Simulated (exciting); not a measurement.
# Electron–core-hole interaction in the Ag L₃ spectrum of TaAgO3, part 2 of 2

How far do the exchange and direct terms reshape the Ag L₃ edge of TaAgO3?

exciting sodium; X-ray absorption, core-level Bethe-Salpeter equation, exchange and statically screened direct term, Tamm-Dancoff, all-electron LAPW+lo LDA.

So far. Step 6 (Exchange alone): Maxima (height): 2.6 eV (0.22), 13.2 eV (0.79) and 16.8 eV (0.84). The spectrum is that of the independent-particle run within 1 %. Step 7 (Direct term alone): Maxima (height): 1.0 eV (0.26), 11.5 eV (1.00) and 15.5 eV (0.82). The spectrum is that of the singlet run within 1 %.

## Step 9: Ground state with other settings

Level of this step: all-electron LAPW+lo DFT, LDA, ZORA valence, Dirac core, self-consistent field (exciting).

In this try the input is made faulty on purpose, to show what that does.

Input file input.xml:

```
<input>
  <title>TaAgO3</title>
  <structure speciespath="." autormt="false" epslat="1.0e-5">
    <crystal>
      <basevect>5.2682318572 3.0416150810 8.7767291203</basevect>
      <basevect>-5.2682318572 3.0416150810 8.7767291203</basevect>
      <basevect>0.0000000000 -6.0832301618 8.7767291203</basevect>
    </crystal>
    <species speciesfile="Ta.xml" rmt="2.135">
      <atom coord="0.0000000000 0.0000000000 0.0000000000"/>
      <atom coord="0.5000000000 0.5000000000 0.5000000000"/>
    </species>
    <species speciesfile="Ag.xml" rmt="2.245">
      <atom coord="0.7500000000 0.7500000000 0.7500000000"/>
      <atom coord="0.2500000000 0.2500000000 0.2500000000"/>
    </species>
    <species speciesfile="O.xml" rmt="1.548">
      <atom coord="0.8065260000 0.2500000000 0.6934740000"/>
      <atom coord="0.2500000000 0.6934740000 0.8065260000"/>
      <atom coord="0.6934740000 0.8065260000 0.2500000000"/>
      <atom coord="0.7500000000 0.3065260000 0.1934740000"/>
      <atom coord="0.1934740000 0.7500000000 0.3065260000"/>
      <atom coord="0.3065260000 0.1934740000 0.7500000000"/>
    </species>
  </structure>
  <groundstate do="fromscratch" xctype="LDA_PW" ngridk="3 3 3" rgkmax="4.5" gmaxvr="14" nempty="8" swidth="0.001" maxscl="100" epsengy="1e-5"/>
</input>
```

Input file SPECIES.xml, added lines:

```
<lo l="L">  <!-- L = 0, 1, 2, and 3 from Cs on -->
  <wf matchingOrder="0" trialEnergy="0.1500" searchE="false"/>
  <wf matchingOrder="1" trialEnergy="0.1500" searchE="false"/>
  <wf matchingOrder="0" trialEnergy="0.9000" searchE="false"/>
</lo>
```

On the command line:

```
$ OMP_NUM_THREADS=1 mpirun -n 2 exciting
```

Numbers of over 12 decimals in the logs are rounded to 6 here.

What it wrote:

```text
EXCITING SODIUM started
********************************************************************************
* Ground-state run starting from atomic densities                              *
********************************************************************************
+ Starting initialization                                                      +
[... lattice and species ...]
 Spin treatment                             :    spin-unpolarised
 Number of Bravais lattice symmetries       :      12
[...]
+ Self-consistent loop stopped                                                 +
 STATE.OUT is written
********************************************************************************
* Groundstate module stopped                                                   *
********************************************************************************
 Total time spent (seconds)                 :        79.91
- CAUTION! Warnings have been written in file WARNING.OUT !                    -
| EXCITING SODIUM stopped                                                      =
[key lines of the parts left out:]
Total energy                               :    -42307.21076265
Fermi energy                               :         0.22347051
```

Wall time 81 s (2 MPI ranks of Arm Neoverse V1, shared host).

Against the second ground state the total energy moves by 1791 meV an atom and the gap by 0.07 eV.

## Step 10: Another input

In this try the input is made faulty on purpose, to show what that does.

input.xml, as its differences from that of step 9:

```diff
@@ -25,3 +25,19 @@
   </structure>
-  <groundstate do="fromscratch" xctype="LDA_PW" ngridk="3 3 3" rgkmax="4.5" gmaxvr="14" nempty="8" swidth="0.001" maxscl="100" epsengy="1e-5"/>
+  <groundstate do="skip" xctype="LDA_PW" ngridk="3 3 3" rgkmax="4.5" gmaxvr="14" nempty="8" swidth="0.001" maxscl="100" epsengy="1e-5"/>
+  <xs xstype="BSE" ngridk="2 2 2" ngridq="2 2 2" vkloff="0.097 0.273 0.493" rgkmax="4.5" nempty="56" gqmax="3" lmaxapwwf="5" lmaxemat="3" broad="0.04410" tevout="true">
+    <energywindow intv="120.188 121.805" points="439"/>
+    <screening screentype="full" nempty="86"/>
+    <BSE xas="true" xasspecies="2" xasatom="1" xasedge="L3" bsetype="singlet" nstlxas="1 52"/>
+    <qpointset>
+      <qpoint>0 0 0</qpoint>
+    </qpointset>
+    <plan>
+      <doonly task="xsgeneigvec"/>
+      <doonly task="writepmatxs"/>
+      <doonly task="scrgeneigvec"/>
+      <doonly task="scrwritepmat"/>
+      <doonly task="screen"/>
+      <doonly task="scrcoulint"/>
+    </plan>
+  </xs>
 </input>
```

Input file input.xml for the exchange start (cutoff and plan only):

```
  gqmax="2"
  <plan>
    <doonly task="exccoulint"/>
  </plan>
```

Input file input.xml for the last start (plan only):

```
  <plan>
    <doonly task="bse"/>
  </plan>
```

On the command line:

```
$ OMP_NUM_THREADS=1 mpirun -n 2 exciting
$ OMP_NUM_THREADS=1 mpirun -n 2 exciting
$ OMP_NUM_THREADS=2 exciting
```

What it wrote:

```text
| EXCITING SODIUM started for task xsgeneigvec ( 301)                          =
One-shot GS runs for BSE calculations
One-shot GS runs for k+qmt/2 grids
Info(xsgeneigvec): Generating eigenvectors for Q-point      1
Info(xsgeneigvec): Generation of eigenvectors finished
| EXCITING SODIUM started for task writepmatxs ( 320)                          =
Info(writepmatxs): Momentum matrix elements finished
| EXCITING SODIUM started for task scrgeneigvec ( 401)                         =
One-shot GS runs for BSE calculations
One-shot GS runs for k+qmt/2 grids
[...]
Info(setup_bse_block): Setting up RR part of hamiltonian
Info(setup_bse_block): Singlet spin state
Info(bse): Diagonalizing RR Hamiltonian (TDA)
Info(bse): Invoking Lapack routine ZHEEVR
      1664 eigen solutions found in the interval:
         i1=       1 i2=    1664
Info(bse): Writing excition energies and oscillator strengths to text file.
Info(makespectrum_dist): Making spectrum using formula for coupling with time reversed AR basis.
Info(makespectrum_dist): Using formalism for vanishing momentum transfer.
Info(writederived): Writing quantities derived from the macroscopic dielectric function.
Info(bselauncher): Spectrum finished for iqmt=  1
Info(bselauncher): All done for BSE type singlet
```

Wall time 10 min (2 MPI ranks).

Wall time by task: xsgeneigvec 11 s, writepmatxs 11 s, scrgeneigvec 7.7 s, scrwritepmat 8.6 s, screen 2 min, scrcoulint 91 s, exccoulint 6.1 min, bse 6.6 s.

The input has a fault: the basis cutoff rgkmax is far too low. Against the singlet run the r.m.s. difference is 3 %. The first bright state moves from -0.30 to -0.18 eV. The lowest bare transition of this run lies at 0.34 eV, against 0.19. A small basis shifts bands and core levels against each other.

```csv
E (eV),first run,this run
-5.0,0.03,0.03
-4.0,0.04,0.04
-3.0,0.05,0.05
-2.0,0.07,0.07
-1.0,0.13,0.13
0.0,0.22,0.22
1.0,0.26,0.26
2.0,0.24,0.25
3.0,0.19,0.20
4.0,0.18,0.19
5.0,0.23,0.23
6.0,0.28,0.28
7.0,0.33,0.33
8.0,0.37,0.37
9.0,0.44,0.44
10.0,0.68,0.66
11.0,0.97,0.97
12.0,0.97,0.99
13.0,0.83,0.85
14.0,0.74,0.76
15.0,0.80,0.82
16.0,0.79,0.82
17.0,0.71,0.74
18.0,0.65,0.67
19.0,0.60,0.62
20.0,0.57,0.60
21.0,0.52,0.55
22.0,0.49,0.51
```

## Step 11: The levels of theory side by side

```csv
level,curve passes 0.15 (eV),highest maximum (eV),its height
IP,0.8,16.8,0.84
RPA,0.8,16.8,0.84
direct only,-0.7,11.5,1.00
singlet,-0.7,11.5,1.00
```

```csv
E (eV),IP,RPA,direct only,singlet
-5.0,0.02,0.02,0.03,0.03
-4.0,0.02,0.02,0.04,0.04
-3.0,0.03,0.03,0.05,0.05
-2.0,0.04,0.04,0.07,0.07
-1.0,0.06,0.06,0.13,0.13
0.0,0.10,0.10,0.22,0.22
1.0,0.16,0.16,0.26,0.26
2.0,0.21,0.21,0.24,0.24
3.0,0.22,0.22,0.19,0.19
4.0,0.17,0.17,0.18,0.18
5.0,0.15,0.15,0.23,0.23
6.0,0.17,0.17,0.28,0.28
7.0,0.21,0.21,0.33,0.33
8.0,0.26,0.26,0.37,0.37
9.0,0.29,0.29,0.44,0.44
10.0,0.33,0.33,0.68,0.68
11.0,0.48,0.48,0.97,0.97
12.0,0.67,0.67,0.97,0.97
13.0,0.78,0.78,0.83,0.83
14.0,0.73,0.73,0.74,0.74
15.0,0.72,0.72,0.80,0.80
16.0,0.81,0.81,0.79,0.79
17.0,0.84,0.84,0.71,0.71
18.0,0.81,0.81,0.65,0.65
19.0,0.77,0.77,0.60,0.60
20.0,0.73,0.73,0.57,0.57
21.0,0.71,0.71,0.52,0.52
22.0,0.67,0.67,0.49,0.49
```

## Step 12: Outcome

```
absorber and edge   : Ag L₃, atom 3
surroundings        : 3 O at 2.47 Å, 6 O at 2.84 Å and 3 O at 3.10 Å (distorted cuboctahedral, site symmetry 32)
first bright state  : -0.30 eV from the Kohn–Sham onset, on this mesh
highest maximum     : 11.5 eV
cost of the BSE run : 13 min on 2 MPI ranks of Arm Neoverse V1, shared host; the last task ran on as many threads
```

Is a core exciton bound? Undecided on this mesh: the first bright state (over 5 % of the brightest) lies at -0.30 eV from the Kohn–Sham onset and at -0.50 eV from the lowest bare transition of its own mesh. Exchange alone changes the independent-particle spectrum by 0.0 % r.m.s. Leaving exchange out of the full kernel changes the spectrum by 0.0 % r.m.s. Binding energies aren't converged on 8 k points, and fine structure above the first lines is partly noise of the mesh. Exchange and the short-range direct term aren't converged in the kernel cutoff. The zero comes from the unshifted 3×3×3 ground-state mesh; it is exact only where the band minimum lies on that mesh. The conduction states carry no spin here, so the exchange coupling to the spinor core hole is only partly held. This core level is treated alone, with no coupling to its spin–orbit partner. The Kohn–Sham onset, 3282 eV, is no photon energy (tabulated edge of the element: 3351 eV): the scale needs a rigid shift. Bands and screening come from semilocal DFT, whose small gap overscreens. Vibrations and energy-dependent lifetimes are left out. The structure is a Materials Project entry, computed there, and may be a hypothetical form.

[Banner, clock and machine lines of the logs are left out without a mark of their own.]

[Logs are printed without paths, hosts, clocks, repeated set-up lines and the standing remarks that a program may print on its own settings, such as how far it seeks lower states.]

[Hosts, paths, dates, database ids (printed as entryN), source tags and the programs' standing remarks are cut or masked in the printed files.]
